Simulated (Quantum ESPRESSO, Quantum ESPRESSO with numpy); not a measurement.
## BeS: polar coupling, polarons and model mobilities

Estimate the carrier mobilities of BeS from masses, dielectric constants, phonons and deformation potentials. The cell was relaxed beforehand at this level; its volume lies 3.3 % under that of the starting entry.

Method: DFT LDA, scalar-relativistic, plane waves, PseudoDojo norm-conserving pseudopotentials, in Quantum ESPRESSO 7.5.

Most raw output is cut from this account.

The database entry behind the starting cell differs from later determinations by our own check (0.1 to 0.3 % short, probably kX units), so it need not match the best structure at ambient conditions.

## (1) Starting point

Symmetry: F-43m, No. 216, cubic system. The conventional cell has a = 4.796 Å, b = 4.796 Å, c = 4.796 Å, α = 90.00°, β = 90.00°, γ = 90.00°. Nearest to Be lie 4 S at 2.08 Å. Nearest to S lie 4 Be at 2.08 Å. Farther neighbours and most contacts between anions are not listed.

## (2) Ground state

The self-consistent density of the unstrained cell, on which its band runs build.

Input file scf.in:

```
&control
   calculation = 'scf'
   prefix = 'x'
   outdir = './tmp'
   pseudo_dir = './pseudo'
   tprnfor = .true.
   tstress = .true.
/
&system
   ibrav = 0
   nat = 2
   ntyp = 2
   ecutwfc = 88.0
   occupations = 'fixed'
   nbnd = 7
/
&electrons
   conv_thr = 1.0d-12
   mixing_beta = 0.7
   electron_maxstep = 100
/
ATOMIC_SPECIES
 Be      9.0122  Be.upf
 S      32.0600  S.upf
CELL_PARAMETERS angstrom
     0.000000000    2.397874952    2.397874952
     2.397874952    0.000000000    2.397874952
     2.397874952    2.397874952    0.000000000
ATOMIC_POSITIONS crystal
 Be     0.000000000   0.000000000   0.000000000
 S      0.250000000   0.250000000   0.250000000
K_POINTS automatic
 8 8 8 0 0 0
```

The run is started by

```console
> OMP_NUM_THREADS=1 mpirun -n 4 pw.x -nk 4 -in scf.in > scf.out
```

It took 3.7 s on 4 MPI ranks of Arm Neoverse V2, shared host; peak memory 0.08 GiB.

Numbers from this step:

| Property | Result |
| --- | --- |
| free energy | -679.5018 eV |
| energy per atom | -339.7509 eV |
| volume per atom | 13.79 Å³ |
| pressure | -0.008 GPa |
| gap on the ground-state mesh | 2.831 eV |

At this level the gap is 2.83 eV on the k-mesh of the self-consistent run, which can miss the band edges.

## (3) Curvature at the band edges

The curvature is taken from levels at small steps around each extremum, in 13 directions and at two step lengths.

Input file bands.in:

```
&control
  verbosity = 'high'
   calculation = 'bands'
   prefix = 'x'
   outdir = './tmp'
   pseudo_dir = './pseudo'
/
&system
  nbnd = 13
   ibrav = 0
   nat = 2
   ntyp = 2
   ecutwfc = 88.0
   occupations = 'fixed'
/
&electrons
  diago_full_acc = .true.
  diago_thr_init = 1.0d-9
   conv_thr = 1.0d-12
   mixing_beta = 0.7
   electron_maxstep = 100
/
ATOMIC_SPECIES
 Be      9.0122  Be.upf
 S      32.0600  S.upf
CELL_PARAMETERS angstrom
     0.000000000    2.397874952    2.397874952
     2.397874952    0.000000000    2.397874952
     2.397874952    2.397874952    0.000000000
ATOMIC_POSITIONS crystal
 Be     0.000000000   0.000000000   0.000000000
 S      0.250000000   0.250000000   0.250000000
K_POINTS crystal
 106
   0.000000000 -0.500000000 -0.500000000 1
   0.000000000 -0.484734654 -0.484734654 1
   0.015265346 -0.500000000 -0.484734654 1
   0.015265346 -0.484734654 -0.500000000 1
   0.010794230 -0.489205770 -0.478411541 1
  -0.010794230 -0.489205770 -0.500000000 1
   0.010794230 -0.478411541 -0.489205770 1
  -0.010794230 -0.500000000 -0.489205770 1
      [... 98 more points cut here ...]
```

The run is started by

```console
> OMP_NUM_THREADS=1 mpirun -n 4 pw.x -nk 4 -in bands.in > bands.out
```

Elapsed: 11 s, on 4 MPI ranks; peak memory 0.08 GiB; 44 s of CPU time.

Numbers from this step:

```yaml
gap: 2.830 eV
least_direct_gap_at_the_extrema: 5.511 eV
```

Principal masses from central differences at 0.008 and 0.03 1/Å; none where several bands meet, where no mass tensor could be fitted or where the gap at the point is too small for a parabola; 0.04 and 0.08 1/Å away from Γ, extrapolated to zero step, since the plane-wave count jumps with k. Band extrema:

```csv
band,point,k1,k2,k3,valleys in the zone,degeneracy,E - E_VBM (eV),direct gap there (eV),m1 (m_e),m2 (m_e),m3 (m_e),DOS mass of one valley (m_e),conductivity mass (m_e),non-parabolicity (1/eV)
conduction,X,0,0.5,0.5,3,1,2.83,5.62,0.276,0.276,0.796,0.393,0.353,-
valence,Γ,0,0,0,1,3,0,5.511,-,-,-,-,-,-
```

The refined gap is 2.830 eV, within a few meV of the value on the ground-state mesh. The valence top is threefold here, which spin–orbit coupling would split.

## (4) Deformation potentials

Levels of different cells share no zero. Differences between bands need none; single edges are taken against the potential at the nuclei and a deep semicore band.

This step: DFT LDA, scalar-relativistic, plane waves, PseudoDojo norm-conserving pseudopotentials (Quantum ESPRESSO with numpy post-processing).

This step gave:

| Quantity | Value |
| --- | --- |
| bulk modulus | 102.6 GPa |
| conduction volume potential | 4.977 eV, from the deepest semicore band |
| valence volume potential | 2.715 eV, from the deepest semicore band |
| C11 | 168.9 GPa |
| C12 | 69.1 GPa |
| C44 | 87.2 GPa |
| shear deformation potential b | -1.845 eV (Bir-Pikus, valence band at Γ) |
| shear deformation potential d | -4.732 eV (Bir-Pikus, valence band at Γ) |
| Ξu of the X valleys | 8.149 eV, Herring-Vogt Xi_u of that conduction valley |
| effective acoustic potentials | 7.42, 6.89 eV, electrons and holes, as the scattering model takes them: the volume part, with a shear part where a uniaxial potential or b and d were obtained; below cubic symmetry the r.m.s. over the strain directions that were run, each counted once |
| volume deformation potential of the gap | 2.263 eV, dE_gap/dlnV |
| pressure coefficient of the gap | -22.1 meV/GPa |

Central differences at +-0.01; hydro per unit volume strain; trig: xy = yz = xz; mean over a degenerate set; potential at the nuclei: smooth potential under a Gaussian of 0.2 Å, mean over atoms; neither reference gives absolute potentials. Deformation, by row:

| strain | band | point | kx (Å⁻¹) | ky (Å⁻¹) | kz (Å⁻¹) | dE/d(strain), from the electrostatic potential at the nuclei (eV) | the same from the deepest semicore band (eV) | lowest branch less the mean (eV) | highest branch less the mean (eV) |
| --- | --- | --- | --- | --- | --- | --- | --- | --- | --- |
| hydro | conduction | X | -1.31 | 0 | 0 | 3.209 | 4.977 | - | - |
| hydro | valence | Γ | 0 | 0 | 0 | 0.946 | 2.715 | 0 | 0 |
| zz | conduction | X | -1.31 | 0 | 0 | 0.491 | 2.257 | - | - |
| zz | conduction | X | 0 | 0 | -1.31 | 8.64 | 10.41 | - | - |
| zz | valence | Γ | 0 | 0 | 0 | 0.947 | 2.714 | -3.69 | 1.845 |
| trig | conduction | X | -1.31 | 0 | 0 | 0.047 | 0.038 | - | - |
| trig | valence | Γ | 0 | 0 | 0 | -0.001 | -0.01 | -16.39 | 8.197 |

One per cent more volume, by uniform scaling, moves the gap of 2.83 eV by +23 meV.

## (5) Zone-centre phonons and dielectric response

Polar scattering is set by the two dielectric constants and the longitudinal optical modes, which linear response at the zone centre gives.

This step: DFT LDA, scalar-relativistic, plane waves, PseudoDojo norm-conserving pseudopotentials (Quantum ESPRESSO 7.5).

Input file ph.in:

```
phonons
&inputph
   prefix = 'x'
   outdir = './tmp'
   fildyn = 'g.dyn'
   tr2_ph = 1.0d-16
   epsil = .true.
/
0.000000000 0.000000000 0.000000000
```

scf.in is that of step 2.

The run is started by

```console
> OMP_NUM_THREADS=1 mpirun -n 4 ph.x -nk 4 -in ph.in > ph.out
```

The job ended after 42 s (4 MPI ranks; peak memory 0.26 GiB; 2.8 min of CPU time).

Numbers from this step:

| Item | Value |
| --- | --- |
| Γ frequencies | 8.39, 8.39, 8.39, 593.7, 593.7, 593.7 cm⁻¹ (negative: imaginary), no sum rule, no LO-TO term |
| Γ symmetry | T_2 G_15 P_4 I+R, T_2 G_15 P_4 I+R, T_2 G_15 P_4 I+R, T_2 G_15 P_4 I+R, T_2 G_15 P_4 I+R, T_2 G_15 P_4 I+R |

ε∞:

```
5.47 0.00 0.00
0.00 5.47 0.00
0.00 0.00 5.47
```

Born charge (rows field, columns displacement), before the sum rule (e), principal values of the symmetric part by kind of site:

```
atom  atoms with these values    low  middle   high   mean
 Be1                        1   1.54    1.54   1.54   1.54
  S2                        1  -1.55   -1.55  -1.55  -1.55
```

In full for Be1:

```
1.54 0.00 0.00
0.00 1.54 0.00
0.00 0.00 1.54
```

Normalised displacements of the dynamical-matrix file; no sum rule. The modes at Γ (shares of kinetic energy by element, %):

| mode | frequency (cm⁻¹) | symmetry | Be % | S % |
| --- | --- | --- | --- | --- |
| 1 | 8.4 | T_2 G_15 P_4 I+R | 22 | 78 |
| 2 | 8.4 | T_2 G_15 P_4 I+R | 22 | 78 |
| 3 | 8.4 | T_2 G_15 P_4 I+R | 22 | 78 |
| 4 | 593.7 | T_2 G_15 P_4 I+R | 78 | 22 |
| 5 | 593.7 | T_2 G_15 P_4 I+R | 78 | 22 |
| 6 | 593.7 | T_2 G_15 P_4 I+R | 78 | 22 |

Displacements in mode 6 (593.7 cm⁻¹), the largest set to 1:
```
Be1  0.95  1.00 -0.77
S2  -0.27 -0.28  0.22
```

The three lowest modes stand at up to 8 cm⁻¹ in size, where pure translations would give zero.

## (6) Modes, infrared intensities and the static constant

The dynamical matrix is diagonalised with the sum rule, and the modes' dipoles give the ionic part of the static constant.

Input file dynmat.in:

```
&input
   fildyn = 'g.dyn'
   asr = 'simple'
   fileig = 'dynmat.eig'
   lperm = .true.
/
```

The run is started by

```console
> dynmat.x -in dynmat.in > dynmat.out
```

It took 0.52 s on 1 thread; peak memory 0.26 GiB.

Numbers from this step:

| Quantity | Value |
| --- | --- |
| frequencies | 0, 0, 0, 593.5, 593.5, 593.5 cm⁻¹ |

Unit eigenvectors of the mass-weighted matrix after the sum rule; no LO-TO term. Modes at Γ, with each element's share of the kinetic energy:

```csv
mode,frequency (cm⁻¹),symmetry,Be %,S %
1,0.0,T_2 G_15 P_4 I+R,22,78
2,0.0,T_2 G_15 P_4 I+R,22,78
3,0.0,T_2 G_15 P_4 I+R,22,78
4,593.5,T_2 G_15 P_4 I+R,78,22
5,593.5,T_2 G_15 P_4 I+R,78,22
6,593.5,T_2 G_15 P_4 I+R,78,22
```

Each mode apart, no LO-TO term. Lines of the infrared spectrum (strongest = 100):

| position (cm⁻¹) | lines merged | label | IR intensity, relative |
| --- | --- | --- | --- |
| 594 | 3 | T_2 G_15 P_4 I+R | 100 |

ε₀ (ions relaxed, fixed cell):

```
7.18 0.00 0.00
0.00 7.18 0.00
0.00 0.00 7.18
```

The highest mode in this list at Γ, 593.5 cm⁻¹, is mostly motion of Be (78 % of the kinetic energy). The strongest infrared line lies at 594 cm⁻¹ (T_2 G_15 P_4 I+R).

## (7) Zone-centre modes with the field of longitudinal waves

Input file dynmat.in:

```
&input
   fildyn = 'g.dyn'
   asr = 'simple'
   fileig = 'dynmat.eig'
   q(1) = 1.0
   q(2) = 0.0
   q(3) = 0.0
/
```

The run is started by

```console
> dynmat.x -in dynmat.in > dynmat.out
```

Run time: 0.51 s. Hardware: 1 thread; peak memory 0.26 GiB.

This step gave:

```
frequencies : 0, 0, 0, 593.5, 593.5, 680.4 cm⁻¹
```

## (8) Models fed with these numbers

The masses and dielectric data now enter closed formulas: Feynman's polaron for polar coupling, and, with the potentials and the stiffness, relaxation times for acoustic, polar and impurity scattering.

This step: DFT LDA, scalar-relativistic, plane waves, PseudoDojo norm-conserving pseudopotentials (Quantum ESPRESSO with numpy post-processing).

Numbers from this step:

| Item | Value |
| --- | --- |
| electron hydrogenic level | 93 meV, effective-mass donor or acceptor, conductivity mass and static constant |
| electron bohr radius | 10.8 Å |
| hole hydrogenic level | 156 meV, effective-mass donor or acceptor, conductivity mass and static constant |
| hole bohr radius | 6.42 Å |
| Fröhlich estimate of the gap shift | -75.2 meV, zero-point, weak-coupling estimate |
| Wannier exciton binding | 101, 58.3 meV, with eps_inf and with eps_static |

Parabolic valleys; elastic rates added, polar scattering with in-scattering (Rode's ladder). Electrons at 300 K, model:

```csv
n = N_ionised (cm^-3),mobility (cm²/Vs),|S| (uV/K),conductivity (S/cm),power factor (uW/cm K²)
1.00e15,869,1016,0.139,0.144
1.00e16,783,824,1.25,0.851
1.00e17,534,640,8.56,3.51
1.00e18,250,460,40,8.47
1.00e19,139,265,223,15.7
1.00e20,94.9,98,1520,14.7
```

Parabolic valleys; elastic rates added, polar scattering with in-scattering (Rode's ladder). Holes at 300 K, model:

```
n = N_ionised (cm^-3)  mobility (cm²/Vs)  |S| (uV/K)  conductivity (S/cm)  power factor (uW/cm K²)
              1.00e15                237        1128                0.038                   0.0483
              1.00e16                226         933                0.362                    0.315
              1.00e17                185         745                 2.97                     1.65
              1.00e18                110         566                 17.6                     5.64
              1.00e19               57.5         379                 92.1                     13.2
              1.00e20               48.1         176                  770                     23.7
```

Isotropic Froehlich model, one effective LO mode; binding, v, w, mass and radius near 0 K, while the mobility takes v and w at 300 K. Polarons, by row:

```csv
carrier,Froehlich alpha,alpha hw (meV),Feynman binding energy (meV),v,w,model mass v²/w² (band masses),radius (Å),Hellwarth mobility at 300 K (cm²/Vs)
electron,0.348,29.4,29.6,2.98,2.9,1.06,46.6,502
hole,0.543,45.8,46.3,3,2.88,1.09,23.8,184
```

300 K, model. Table of mobility by carriers; values in cm²/Vs:

| carriers (cm^-3) | electron, mobility | hole, mobility |
| --- | --- | --- |
| 1.0e15 | 869 | 237 |
| 1.0e16 | 783 | 226 |
| 1.0e17 | 534 | 185 |
| 1.0e18 | 250 | 110 |
| 1.0e19 | 139 | 57.5 |
| 1.0e20 | 94.9 | 48.1 |

Models at n = N_ionised = 1e16 cm^-3; no intervalley or optical deformation scattering. The electron mobility by temperature; values in cm²/Vs:

```csv
temperature (K),Hellwarth polaron,acoustic,polar optical,impurity,total
100,1.3e5,13200,1.1e6,6030,3190
150,7400,7170,44800,9520,2770
200,1860,4660,8610,13300,1910
300,502,2540,1490,21700,783
400,268,1650,580,30900,390
500,185,1180,320,40900,238
700,121,711,163,62600,129
```

Models at n = N_ionised = 1e16 cm^-3; no intervalley or optical deformation scattering. Hole mobility against temperature; values in cm²/Vs:

```
temperature (K)  Hellwarth polaron  acoustic  polar optical  impurity  total
            100              49000      2400          4.4e5      4760   1180
            150               2720      1310          17100      7670    832
            200                683       848           3290     10900    536
            300                184       461            571     18000    226
            400               98.5       300            222     25800    118
            500               68.2       214            122     34300   74.3
            700               44.7       129           62.2     53000     41
```

Formulas: α = (e²/4πε₀ħ)(1/ε∞ − 1/ε₀)√(m/2ħω) with the density-of-states mass of one valley; Feynman's variational v and w at temperature (Ōsaka), with Hellwarth's mobility on the conductivity mass; acoustic rate ∝ D² kT g(E)/C; Brooks–Herring impurities; elastic rates added at each energy, and the polar term solved with its in-scattering on Rode's ladder of energies E ± ħω; hydrogenic level 13.6 eV · m/ε₀² on the conductivity mass. The relaxation-time rows were computed again from the same inputs, since a first pass had left out the in-scattering and read low.

The models took:

| Item | Value |
| --- | --- |
| masses from | DFT LDA, scalar-relativistic, plane waves, PseudoDojo norm-conserving pseudopotentials  |
| coupling from | DFT LDA, scalar-relativistic, plane waves, PseudoDojo norm-conserving pseudopotentials  |
| ε∞ | 5.467  |
| ε static | 7.185  |
| LO energy | 84.36 meV, effective (Hellwarth-Biaggio B) |
| longitudinal modulus | 198.7 GPa |
| potential reference | deepest semicore band  |
| electron DOS mass | 0.393 m_e, one valley and band |
| electron conductivity mass | 0.353 m_e |
| electron valleys or bands | 3  |
| electron deformation potential | 7.42 eV (0.5 at least) |
| hole DOS mass | 0.957 m_e, one valley and band |
| hole conductivity mass | 0.592 m_e |
| hole valleys or bands | 3  |
| hole deformation potential | 6.89 eV (0.5 at least) |

## (9) Summary of results

| Quantity | Value |
| --- | --- |
| electron polaron | α = 0.348, binding 29.6 meV, Hellwarth mobility (polar modes) 502 cm²/Vs at 300 K |
| hole polaron | α = 0.543, binding 46.3 meV, Hellwarth mobility (polar modes) 184 cm²/Vs at 300 K |
| electron mobility, model, 300 K, 1e17 cm⁻³ | 534 cm²/Vs |
| hole mobility, model, 300 K, 1e17 cm⁻³ | 185 cm²/Vs |
| electron hydrogenic level | 93 meV, effective-mass donor or acceptor, conductivity mass and static constant |
| electron bohr radius | 10.8 Å |
| hole hydrogenic level | 156 meV, effective-mass donor or acceptor, conductivity mass and static constant |
| hole bohr radius | 6.42 Å |
| Fröhlich estimate of the gap shift | -75.2 meV, zero-point, weak-coupling estimate |
| Wannier exciton binding | 101, 58.3 meV, with eps_inf and with eps_static |

What this shows: The relaxation-time mobilities include in-scattering, computed again from the inputs after a first pass without it. Both carriers couple weakly to the polar modes (α under 1), and a band picture holds. The continuum model cannot tell whether a carrier traps itself on a few atoms, as holes do in many halides and oxides. Two models stand side by side: the polaron model dresses the carrier and counts polar modes alone, while the relaxation-time model keeps the bare mass and adds acoustic and impurity scattering, so their mobilities need not agree. Hellwarth's formula also reads low where kT is well under the phonon energy, by about 3kT/2ħω. For electrons at 300 K and 1e16 cm⁻³ the polar optical scattering limits the model's mobility. For holes at 300 K and 1e16 cm⁻³ the acoustic scattering limits the model's mobility. These are closed-form models on parabolic, isotropic bands, good for trends. They leave out intervalley, optical deformation and piezoelectric scattering, so where polar coupling is weak the mobilities can be several times too high, for holes up to ten times. Semilocal functionals usually give gaps that are too small, and light masses that are too light along with them. Without spin–orbit coupling the valence top is threefold; the coupling would split off one band and change the heavy-hole masses.

[Launcher and loader lines and one remark on files are left out of these logs.]

[Logs are printed without paths, hosts, clocks, repeated set-up lines and the standing remarks that a program may print on its own settings, such as how far it seeks lower states.]

[Hosts, paths, dates, database ids (printed as entryN), source tags and the programs' standing remarks are cut or masked in the printed files.]
